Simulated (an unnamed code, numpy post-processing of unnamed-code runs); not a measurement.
# Seebeck coefficient and density-of-states mass of n-type ThSeO from a Pisarenko plot at 300 K

A thermoelectric engineer who knows the Seebeck coefficient S of a semiconductor at a few light dopings wants its value at the heavier dopings where a device would work. A plot of |S| against the logarithm of the carrier density n, the Pisarenko plot, offers a straight line for the purpose, and a mass for the carriers as well. Here the material is tetragonal ThSeO, doped n-type, at 300 K. Three computed points give the line, and two heavier dopings are withheld to test it. The first attempt at a prediction contains an error, which is left standing until a check exposes it and is then corrected.

## From the Boltzmann equation to a straight line

For a parabolic band and a relaxation time that doesn't depend on energy, the Boltzmann equation gives

|S| = (k_B/e) [(5/3) F_{3/2}(η)/F_{1/2}(η) − η]

F_j(η) = ∫₀^∞ t^j dt/(exp(t − η) + 1)

Here η is the Fermi level above the band edge in units of k_BT. The carrier density fixes it through

x = n/N = (2/√π) F_{1/2}(η), N = 2(2π m_d k_BT/h²)^(3/2)

where m_d is the density-of-states mass of all valleys together.

Far from degeneracy the 1 in the denominator of F_j can be dropped. The ratio F_{3/2}/F_{1/2} is then 3/2 and η = ln x, so that

|S| = (k_B/e)(5/2 − ln x)

The slope against ln n is −k_B/e for every such material; only the position of the line depends on the mass.

Keeping the next term in x gives η = ln x + x/√8, while the term with the integrals becomes (5/2)(1 + x/2^(5/2)). Hence

|S| = (k_B/e)(5/2 − ln x + c x), c = 5/2^(7/2) − 1/√8

## The fit

| quantity | symbol | value | unit | origin |
| --- | --- | --- | --- | --- |
| temperature | T | 300 | K | setting of the series |
| first withheld doping | n_1^* | 1.0×10¹⁹ | cm⁻³ | setting of the series |
| second withheld doping | n_2^* | 3.0×10¹⁹ | cm⁻³ | setting of the series |
| ∣S∣ at the lightest fitted doping, 1×10¹⁷ cm⁻³ | ∣S_0∣ | 608.5 | µV/K | computed [1] |

[1] Computed: unnamed-code runs, post-processed, DFT LDA, scalar-relativistic, plane waves, PAW.

Constants: k_B = 8.6173×10⁻⁵ eV/K; m_0 = 9.1094×10⁻³¹ kg; h = 6.6261×10⁻³⁴ J s; k_B = 1.3806×10⁻²³ J/K.

The Seebeck coefficients are computed with LDA bands, and each is the mean of the diagonal of the tensor. The starting structure came from the Crystallography Open Database. With X = ln(n/10¹⁸ cm⁻³), the least-squares sums are these:

Fitted rows, X = ln(n/10¹⁸ cm⁻³); u = X less its mean, w = |S| less its mean; the sums of the last two columns are S_xx and S_xy (computed: unnamed-code runs, post-processed, DFT LDA, scalar-relativistic, plane waves, PAW):

| n (cm⁻³) | X | ∣S∣ (µV/K) | u | w | u² | u·w |
| --- | --- | --- | --- | --- | --- | --- |
| 1×10¹⁷ | −2.303 | 608.5 | −1.9017 | 162.63 | 3.6165 | −309.27 |
| 1×10¹⁸ | 0.000 | 410.9 | 0.4013 | −34.97 | 0.1610 | −14.03 |
| 3×10¹⁸ | 1.099 | 318.2 | 1.5003 | −127.67 | 2.2509 | −191.54 |
| sum | −1.204 | 1337.6 |  |  | 6.0284 | −514.84 |
| mean | −0.4013 | 445.87 |  |  |  |  |

The slope and the intercept at 10¹⁸ cm⁻³ follow:

b = S_xy/S_xx = (−514.84)/6.0284 = −85.40 µV/K

a = 445.87 − (−85.40) × (−0.4013) = 411.60 µV/K

Residuals of the line, |S| less (intercept + slope × X) (arithmetic):

| X | ∣S∣ | line | residual |
| --- | --- | --- | --- |
| −2.303 | 608.5 | 608.28 | 0.22 |
| 0.000 | 410.9 | 411.60 | −0.70 |
| 1.099 | 318.2 | 317.75 | 0.45 |

The squared residuals are summed and divided by 3 − 2 = 1; the square root of the result is the scatter, 0.86 µV/K. Their signs, plus, minus, plus, are those of a curve that bends upward, as the term c x requires.

## A first prediction, and an alarm

The first withheld doping, 1.0×10¹⁹ cm⁻³, lies one decade above the doping of the intercept. Following the line for one decade gives

|S₁|_line = 411.60 + (−85.40) × log₁₀(10) = 326.2 µV/K

This can't be right. At the lighter doping of 3×10¹⁸ cm⁻³ the fitted data already stand at 318.2 µV/K, and |S| should fall as carriers are added. The first two fitted rows, also a decade apart, differ by nearly 200 µV/K, far more than the 85.40 µV/K just subtracted.

The fault is in the logarithm. The fit used the natural logarithm, so b is the change per unit of ln n, and a decade contains ln 10, about 2.3, such units. The corrected step is

|S₁|_line = 411.60 + (−85.40) × ln(10) = 215.0 µV/K

For the second withheld doping, 3.0×10¹⁹ cm⁻³, the same line gives

|S₂|_line = 411.60 + (−85.40) × ln(30) = 121 µV/K

## The mass

The limit law holds best at the lightest doping, so N is taken from that row rather than from the fitted intercept. With k_B/e = 8.6173×10⁻⁵ × 10⁶ = 86.17 µV/K,

N = n exp(e|S₀|/k_B − 5/2) = 10¹⁷ × exp(608.5/86.17 − 2.5) = 9.57×10¹⁸ cm⁻³

The definition of N is solved for the mass, with a factor 10⁶ to pass from cm⁻³ to m⁻³:

m_d = (N/2)^(2/3) h²/(2π k_BT)

m_d/m₀ = (9.57×10¹⁸ × 10⁶/2)^(2/3) × (6.6261×10⁻³⁴)²/(2.602×10⁻²⁰ × 9.1094×10⁻³¹) = 0.526

where 2.602×10⁻²⁰ J is 2π k_BT. The other fitted rows, treated alike, give slightly more:

Mass that the same recipe gives from each fitted row (a rise at the heaviest rows holds the degeneracy that the recipe omits) (arithmetic):

| n (cm⁻³) | m_d (m₀) |
| --- | --- |
| 1×10¹⁷ | 0.526 |
| 1×10¹⁸ | 0.529 |
| 3×10¹⁸ | 0.537 |

The rise is the neglected degeneracy. At the heaviest fitted row c x is about 0.03, which raises the apparent N by 3% and the mass, which goes as N^(2/3), by 2%.

## With degeneracy

The coefficient is c = 0.0884. At the first withheld doping x = 10¹⁹/(9.57×10¹⁸) = 1.045, and

|S₁|_corr = 86.17 × (2.5 − ln 1.045 + 0.0884 × 1.045) = 219.6 µV/K

At the second, x₂ = 3.0×10¹⁹/(9.57×10¹⁸) = 3.13, and

|S₂|_corr = 86.17 × (2.5 − ln 3.13 + 0.0884 × 3.13) = 141 µV/K

An expansion for small x has no right to be trusted at x₂, so the full integrals are needed as a control. The substitution t = y² makes the integrands smooth, and Simpson's rule from y = 0 to 5 in steps of 0.25 suffices. Adjusting η until (2/√π)F_{1/2}(η) equals 3.13 gives η₂ = 2.20, where the integrals are

Fermi integrals at that η (arithmetic):

| j | F_j(η) |
| --- | --- |
| 1/2 | 2.769 |
| 3/2 | 6.328 |

|S₂|_par = 86.17 × [(5/3) × 6.328/2.769 − 2.20] = 139 µV/K

## Against the fuller calculation

The references for |S| and for the mass come from the same LDA bands as the fitted points. They test the parabolic model, not the bands themselves.

| quantity | estimate | reference | unit | estimate less reference |
| --- | --- | --- | --- | --- |
| ∣S∣ at 1×10¹⁹ cm⁻³, fitted line | 215.0 | 220.9 (a) | µV/K | −5.9 (−2.7 %) |
| the same, with the degeneracy term | 219.6 | 220.9 (a) | µV/K | −1.3 (−0.6 %) |
| ∣S∣ at 3×10¹⁹ cm⁻³, fitted line | 121 | 142 (a) | µV/K | −21.0 (−14.8 %) |
| the same, with the degeneracy term | 141 | 142 (a) | µV/K | −1.0 (−0.7 %) |
| the same, parabolic band with the full integrals | 139 | 142 (a) | µV/K | −3.0 (−2.1 %) |
| size of the slope: k_B/e against the fitted one | 86.17 | 85.40 (b) | µV/K | +0.77 (+0.9 %) |
| density-of-states mass, against the value from the integrated density of states at 300 K | 0.526 | 0.527 (c) | m₀ | −0.0010 (−0.2 %) |

(a) Full calculation of the withheld doping, by unnamed-code runs, post-processed, DFT LDA, scalar-relativistic, plane waves, PAW.

(b) The fit above.

(c) Full calculation, as in [1].

The mass agrees with the one from state counting to about 0.2%. The slope falls short of k_B/e by 0.77 µV/K, and most of this is degeneracy: c x adds roughly 2 µV/K at the heaviest fitted row and almost nothing at the lightest, over 3.4 units of ln n.

The line is usable at the first withheld doping and poor at the second. There the full integrals recover 18 of the missing 21 µV/K, which shows that degeneracy is the main cause. The remaining 3 µV/K may come from a band that departs slightly from a parabola; this is a conjecture.

The corrected form comes closer still at the second doping, but partly by luck. Cutting off the expansion puts it 2 µV/K above the full parabolic value, and this offsets most of the parabolic model's own shortfall.

Heavier dopings show where both simple forms end:

Further members of the series, neither fitted nor withheld (lighter or heavier dopings) (computed: unnamed-code runs, post-processed, DFT LDA, scalar-relativistic, plane waves, PAW):

| n (cm⁻³) | ∣S∣ (µV/K) |
| --- | --- |
| 1×10²⁰ | 77.3 |
| 3×10²⁰ | 39.8 |
| 1×10²¹ | 12.6 |

The fitted line reaches zero near 1.2×10²⁰ cm⁻³, while the computed |S| is still positive at far heavier doping. The corrected form has a minimum where its derivative, −1/x + c, vanishes. That is at x ≈ 11, or about 10²⁰ cm⁻³; beyond it the formula rises while the computed values keep falling.

## The input that limits the accuracy

The mass and the corrected predictions rest on |S₀|. Since N varies as exp(e|S₀|/k_B), an error of 1 µV/K changes N by about 1.2% and m_d by about 0.8%. It shifts the predicted |S| by nearly 1 µV/K at the first withheld doping and by about 0.7 µV/K at the second.

For a real sample the doubt in |S₀| is much larger than that. If the LDA mass were wrong by 10%, a plausible rough figure, |S₀| would move by (3/2)(k_B/e) × 0.1, about 13 µV/K.

The assumed scattering matters more. If the relaxation time varies as E^r, the constant 5/2, which is the mean transport energy in units of k_BT, becomes 5/2 + r. Acoustic phonons, with r = −1/2, lower the whole line by about 43 µV/K; ionised impurities, with r = 3/2, raise it by about 130 µV/K. The slope is unchanged in both cases, so a good straight line in measured data would not reveal the wrong constant. A mass read from acoustic-phonon data with 5/2 would come out nearly 30% too low.

The model also assumes rigid bands and fully ionised dopants, and it leaves out phonon drag.

Measured cost of this study's runs, whether or not they are used above (unnamed code, LDA, ThSeO, 6 atoms, k-mesh 8×8×4, cutoff 420 eV), all on 4 threads of Arm Neoverse V2, shared host:

| run | dense mesh | wall time |
| --- | --- | --- |
| relaxation of atoms | – | 20 s |
| SCF, dense-mesh levels and bands, from a saved state | 10×10×6 | 7.8 s |

Each time is that of one step. Some steps read the files of earlier runs, which need not all be listed here.
